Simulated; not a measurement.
# The substitutional impurity Cu_Zr in ZrO2 (P2_1/c) at charge 0, part 2 of 2

Aim: the structure, spin and electronic states of Cu_Zr in ZrO2 (P2_1/c) with charge 0. The model is a cell of 96 host atoms with 1 Zr taken out and 1 Cu put in.

Plane-wave PAW DFT, r2SCAN; relaxation and single points of a defect supercell.

So far: Set-up; Geometry, r2SCAN.

**2. Geometry, r2SCAN (continued)**

Level of this step: plane-wave PAW DFT, r2SCAN; relaxation of all atoms of a defect supercell; PAW set soft_1.

Step by step:

```tsv
step	energy less that of the first step (eV)	largest force component (eV/Å)
1	0.0000	1.8347
2	-1.3424	1.0330
3	-2.2806	0.5020
4	-2.4057	0.3966
5	-2.4665	0.1467
6	-2.4759	0.1095
7	-2.4603	0.3473
8	-2.4799	0.1657
9	-2.4835	0.0388
10	-2.4784	0.1812
11	-2.4844	0.0141
```

Relaxation steps 7, 10 were tried and not accepted.

The atoms that moved most (Å, from the sites as typed, ahead of the random displacement, the mean shift of all atoms taken out):

```tsv
atom	dx	dy	dz	length
O93	0.185	0.154	0.166	0.293
Cu88	-0.098	-0.104	-0.240	0.280
O90	0.150	-0.083	0.003	0.171
O68	0.019	0.160	0.006	0.161
Zr38	0.072	-0.040	-0.023	0.085
O91	-0.044	-0.030	0.066	0.084
Zr62	-0.038	0.060	0.013	0.072
O58	-0.058	0.006	0.017	0.061
```

The largest force component ends at 0.0141 eV/Å, within the tolerance of 0.02 eV/Å. The energy fell by 2.48 eV, counted from the randomly displaced start.

Neighbours of Cu88 at the end:

```tsv
atom	distance (Å)
O24	1.928
O77	1.965
O90	2.040
O58	2.081
O91	2.136
O68	2.202
O93	2.817
Zr1	3.126
```

**3. Single point on the relaxed structure**

Defect states can disperse in a cell of this size, so the energy is taken again at a 2×2×2 shifted mesh, on the relaxed structure. This run also reports how far each state near the gap is spread, and the spin density at the nuclei.

The sampling is now a 2×2×2 shifted mesh.

Contents of q0_M3.point/input.yaml:

```yaml
crystal:
  checkpoint: "../q0_M3.relax.run"
  host: checkpoint
basis:
  ecutwfc: 500
  xc_grid: 2
hamiltonian:
  xc: r2scan
  pseudopotentials: { kind: paw, paw: { folder: soft_1 } }
kpoints:
  mp_grid: { grid: [2, 2, 2], shift: [0.5, 0.5, 0.5] }
magnetization:
  spin_polarized: true
  initial_magnetization: 3
  spin_locking: { lock_magnetization: hard }
scf:
  occupations: { method: fermi_dirac, width: 0.01 }
  max_iter: 60
output:
  forces: true
  eigenvalues: true
  charged_corrections:
    epsilon: [[5.41, 0.0, 0.17], [0.0, 5.46, 0.0], [0.17, 0.0, 5.06]]
    static_epsilon: [[24.57, 0.0, 1.56], [0.0, 22.75, 0.0], [1.56, 0.0, 17.9]]
    defect_position: [0.638072, 0.521056, 0.60488]
  eigenstates: { localisation: true }
  populations: true
  efg: {}
checkpoint:
  read: "../q0_M3.relax.run"
  write: "../q0_M3.point.run"
  compress: false
  write_wavefunctions: false
  write_every: 100000
```

Run with:

```console
dft run input.yaml --threads 5 --pin off --max-ram 37683MiB --backend cuda --events-out ev --progress --plain --runs-dir out
```

Numbers of over 12 decimals in the logs are rounded to 6 here.

Output:

```text
[...]
crystal.checkpoint: the structure is that of <dir>, a `relax` run, at its step 11: its result, under r2scan at a charge of 0 e; 96 atoms read, 1 with a starting moment; crystal.structure_sha256 for this input is
Zr: output.efg is read without spin–orbit coupling, which moves field gradients at and beside such atoms by some per cent and up to a factor of two; PAW files take it under magnetization.noncollinear and magnetization.spin_orbit
[...]
concurrent solve slots: 4 of 5 are kept, ahead of what memory takes: no pass of the eigensolver takes more rounds on 4
[...]
GPU FFT provider: cuFFT
GPU libraries: cuBLAS 13.8.2, cuFFT 12.4.0, cuSOLVER 12.3.4
Crystal: 96 atoms, lattice volume = 1132.759 Å³
Basis set: ecut = 500 eV, 28759 PW (Γ), exchange–correlation on 160×160×160 points (8 copies of the dense FFT grid, shifted against one another)
Bands: 485, of which v1, the nominal top of the filled ones, is band 388 counted from 1 (387 counted from 0)
Symmetry: 1 space group operations
[...]
k-points: 4 of 8 (time reversal used)
[...]
Stability of the state it starts from, as read at its close in the collinear treatment: not read, because the mixer in use, unlike msr1, does not test its closes by its own steps (another_mixer); its run was given moments
Starting moments: Σ|m| = 3 μB on 1 of 96 sites; this step starts from the density that it was given
[...]
GPU buffer pool allocated for 512000 grid points (all kernels)
[...]
SCF iter   8: F=-173248.184331 eV  HF=-173248.184331 eV  |F-HF|=3.32e-9  |Δ(HF+E_count)|=   3.67e-8  Δρ=1.84e-6 (↑1.42e-6 ↓1.84e-6)  dr2=6.93e-8  dr2_τ=1.38e-9  dr2_m=3.19e-9  M=3.000 μB ∫|m|=3.397 μB  ethr=1.29e-11  ⟨swp⟩=4.8  Hψ=11932  notcnv=0
SCF 1 converged in 8 iterations: F = -173248.184331 eV  dr2 = 6.93e-8
[...]
this state was not tested for a lower state beside it, because the mixer in use, unlike msr1, does not test its closes by its own steps (another_mixer; see scf.mixing.algorithm and scf.lower_state_search)
SCF converged after 8 iterations
Magnetization: 3.0000 μB (389.0000 up, 386.0000 down)
Absolute magnetization: 3.3976 μB (∫|ρ↑−ρ↓|, with the PAW one-centre terms)
[...]
Per-site moments (μB) at R_I (Å): [(-0.00207961, 0.847494), (-0.000101994, 0.846941), (0.000165177, 0.844589), [... 93 left out ...]
Free energy (F): -173248.184331 eV
[...]
Internal energy: -173248.184331 eV  (E = F + TS)
E sigma→0 (E₀):  -173248.184331 eV
Entropy (-TS):   -0.000000 eV (-0.000 meV/atom)
Fermi energy:    10.023947 (↑ 11.978694, ↓ 10.023744) eV
[...]
--- Forces (eV/Å), atoms counted from 1 ---
  atom   1  Zr     0.00081239    -0.00421935    -0.00080521
  atom   2  Zr    -0.00200040    -0.00952286     0.00749360
  [... 21 atoms left out ...]
  atom  24  O      0.00299057     0.00323407    -0.00732515
  [... 33 atoms left out ...]
  atom  58  O      0.00750029     0.00342992    -0.01242051
  [... 3 atoms left out ...]
  atom  62  Zr    -0.01365414     0.00326231     0.00662048
  [... 5 atoms left out ...]
  atom  68  O      0.00266813    -0.01094354     0.01312383
  [... 8 atoms left out ...]
  atom  77  O     -0.00517180     0.00199233    -0.01115178
  [... 10 atoms left out ...]
  atom  88  Cu    -0.00134640     0.00551149     0.01868204
  [... 1 atom left out ...]
  atom  90  O     -0.00416451     0.00573305    -0.00296114
  atom  91  O      0.00282585    -0.00452728     0.00467614
  [... 1 atom left out ...]
  atom  93  O      0.01254881    -0.00141071    -0.00780615
  [... 3 atoms left out ...]
  max |Σ_I F_I| component: 1.31e-3 eV/Å
--- PAW observables at the nuclei: V_zz in 10²¹ V/m², potentials from the cell's mean, atoms counted from 1 ---
  atom   1  Zr V_zz =    +5.502041   η = 0.1345   by run symmetry: allowed
            electrostatic potential = -5924.495287 V   contact ρ = 508398.853504 e/Å³   contact ρ_s (e/Å³): all electrons -0.098903, valence -0.101862
  [... 44 lines on atoms farther from the defect left out ...]
  atom  24  O  V_zz =    +6.764418   η = 0.2616   by run symmetry: allowed
[...]
atom  58  O  V_zz =    +5.077961   η = 0.2192   by run symmetry: allowed
[...]
atom  62  Zr V_zz =    +5.030681   η = 0.2983   by run symmetry: allowed
[...]
atom  68  O  V_zz =    +4.101409   η = 0.4255   by run symmetry: allowed
[...]
atom  77  O  V_zz =    +7.061147   η = 0.3711   by run symmetry: allowed
[...]
atom  88  Cu V_zz =    +1.392831   η = 0.8406   by run symmetry: allowed
[...]
atom  90  O  V_zz =    +6.829065   η = 0.9413   by run symmetry: allowed
[...]
atom  91  O  V_zz =    +3.578454   η = 0.3541   by run symmetry: allowed
[...]
atom  93  O  V_zz =   +14.364113   η = 0.0861   by run symmetry: allowed
[...]
--- Band table (eV; the first three rows and the last of 8) ---
[...]
[... further k-points left out ...]
--- Löwdin populations: 96 sites ---
  site symbol       q [e]    m [muB]
     0     Zr     10.4597    -0.0097
     1     Zr     10.4481    -0.0004
  [... 21 atoms left out ...]
    23      O      6.7393     0.2233
  [... 33 atoms left out ...]
    57      O      6.7715     0.1376
  [... 3 atoms left out ...]
    61     Zr     10.4438    -0.0049
  [... 5 atoms left out ...]
    67      O      6.7782     0.1801
  [... 8 atoms left out ...]
    76      O      6.7119     0.2741
  [... 10 atoms left out ...]
    87     Cu     17.4998     0.8549
  [... 1 atom left out ...]
    89      O      6.7473     0.2921
    90      O      6.7833     0.1632
  [... 1 atom left out ...]
    92      O      6.5227     0.6228
  [... 3 atoms left out ...]
  spilling = 0.004222 (of n_electrons = 775.000000)
```

Run time: 34 s. Hardware: 1 × NVIDIA H100 80GB HBM3 with 5 threads of AMD EPYC 7R13 (Zen 3), shared host; peak memory 4.1 GiB.

In the SCF lines HF is the Harris–Foulkes energy and dr2 the Hartree energy of the density residual, in eV; the loop may stop once dr2 is under the threshold and the program's other checks hold. Hψ counts applications of the Hamiltonian.

Under r2SCAN at a 2×2×2 shifted mesh the largest force component on this structure is 0.02 eV/Å.

From eigenstates.tsv, first k-point; energies on the run's zero. The participation number counts the atoms that a state is spread over, of 96; bands count from 0.

```tsv
spin	band	energy (eV)	occupation	participation	largest share on	share
down	380	9.494	1.00	39.1	O18	0.07
down	381	9.550	1.00	51.0	O90	0.05
down	382	9.629	1.00	30.0	O24	0.10
down	383	9.641	1.00	16.5	O90	0.20
down	384	9.778	1.00	22.6	O18	0.07
down	385	9.840	1.00	13.5	O90	0.21
down	386	10.196	0.00	3.5	O93	0.51
down	387	11.181	0.00	3.6	Cu88	0.50
down	388	11.394	0.00	3.6	Cu88	0.48
down	389	14.165	0.00	58.4	Zr74	0.03
down	390	14.269	0.00	62.4	Zr39	0.03
up	383	9.511	1.00	56.2	O90	0.04
up	384	9.570	1.00	43.9	O18	0.05
up	385	9.642	1.00	16.0	Cu88	0.14
up	386	9.725	1.00	31.7	O24	0.10
up	387	9.767	1.00	38.0	O90	0.05
up	388	9.812	1.00	15.7	Cu88	0.14
up	389	14.156	0.00	58.9	Zr74	0.03
up	390	14.261	0.00	62.3	Zr87	0.03
up	391	14.368	0.00	60.8	Zr37	0.03
up	392	14.466	0.00	45.5	Zr38	0.05
up	393	14.504	0.00	40.7	Zr85	0.05
```

Under r2SCAN at the first k-point of a 2×2×2 shifted mesh, the highest filled state is spin down, spread over 14 of 96 atoms, and the lowest empty one, 0.36 eV above it, is spin down, spread over 3 of 96 atoms.

Löwdin populations of the atoms near the centre, and their excess over far atoms of the same element, which can also hold differences between inequivalent host sites (the log counts sites from 0):

```tsv
atom	distance from the centre (Å)	electrons	excess
Cu88	0.28	17.500	-
O90	1.91	6.747	0.019
O68	2.06	6.778	0.050
O24	2.09	6.739	0.011
O91	2.09	6.783	0.055
O77	2.17	6.712	-0.017
O58	2.22	6.771	0.043
O93	2.55	6.523	-0.206
```

The largest moments in the atoms' spheres: Cu88 1.00, O93 0.56, O90 0.25, O77 0.22, O24 0.18, O68 0.16 μB.

Contact couplings A = (2/3) μ0 ge μB gN μN ρs / (2S h), for each element's most abundant magnetic isotope:

```tsv
atom	isotope	distance from the centre (Å)	contact spin density (e/Å³)	A (MHz)
Cu88	63Cu	0.28	-2.26	-132.7
O90	17O	1.91	0.809	-24.2
O24	17O	2.09	0.758	-22.7
O77	17O	2.17	0.666	-20.0
O93	17O	2.55	0.654	-19.6
O58	17O	2.22	0.567	-17.0
O68	17O	2.06	0.531	-15.9
O91	17O	2.09	0.484	-14.5
Zr14	91Zr	3.92	0.380	-7.8
O95	17O	4.99	0.155	-4.6
```

From the caveats of place-levels on the r2SCAN run of this state at a 2×2×2 shifted mesh, each cut to its opening words:

- charge 0 (3 μB): its displacements don't fall off away from the defect: farther atoms stand 0.015 Å off the host's places
- charge 0 (3 μB): flagged: stability check not made

**4. Summary of results**

* charge: 0
* total moment: 3.00 μB, locked in the input
* energy over the lowest state of this charge, uncorrected: 0.06 eV
* energy gained in the first finished relaxation of this state as set up: 2.48 eV, from the randomly displaced start
* largest displacement from the ideal sites: 0.29 Å
* neighbours of Cu88: O 1.93, O 1.96, O 2.04, O 2.08, O 2.14, O 2.20 Å
* move of Cu88 off its site: 0.28 Å
* highest filled state at the first k-point: spin down, spread over 14 of 96 atoms
* lowest empty state at the first k-point: 0.36 eV above it, spin down, spread over 3 of 96 atoms
* largest moment in an atom's sphere: 1.00 μB on Cu88
* largest contact hyperfine coupling: -133 MHz (63Cu, Cu88)

**Reading.** At charge 0 the cell relaxes by 2.48 eV from its start (a figure that depends in part on that start) in its first finished relaxation; after the last one (r2SCAN) atoms stand up to 0.29 Å from the ideal sites; at the first k-point the highest filled state is spread over 14 of 96 atoms and the lowest empty one lies 0.36 eV above it. place-levels (r2SCAN) holds charge 0 at 1 μB (lowest) and 3 μB (0.06 eV over the lowest), and puts (+1/0) at 0.00 eV and (0/−1) at 0.17 eV above the valence top, with a gap of 4.16 eV. Another run of this charge, with another spin or start, lies 0.06 eV lower under r2SCAN at a 2×2×2 shifted mesh, a margin that sampling or further relaxation can turn. The energy fell by 2.484 eV from the randomly displaced start; against the sites as typed, O93 ends farthest off, by 0.29 Å, once the mean shift is taken out. Keep in mind: r2SCAN makes the gap too small and tends to spread out bound carriers.

[Logs are printed without paths, hosts, clocks, repeated set-up lines and the standing remarks that a program may print on its own settings, such as how far it seeks lower states.]

[Hosts, paths, dates, database ids (printed as entryN), source tags and the programs' standing remarks are cut or masked in the printed files.]

[A defect's name tells the site on which it was built; relaxed atoms can leave that site.]

[For some hosts the program warned that the k-mesh of the response run may be too coarse for force constants and the static dielectric constant; such warnings are not shown here.]
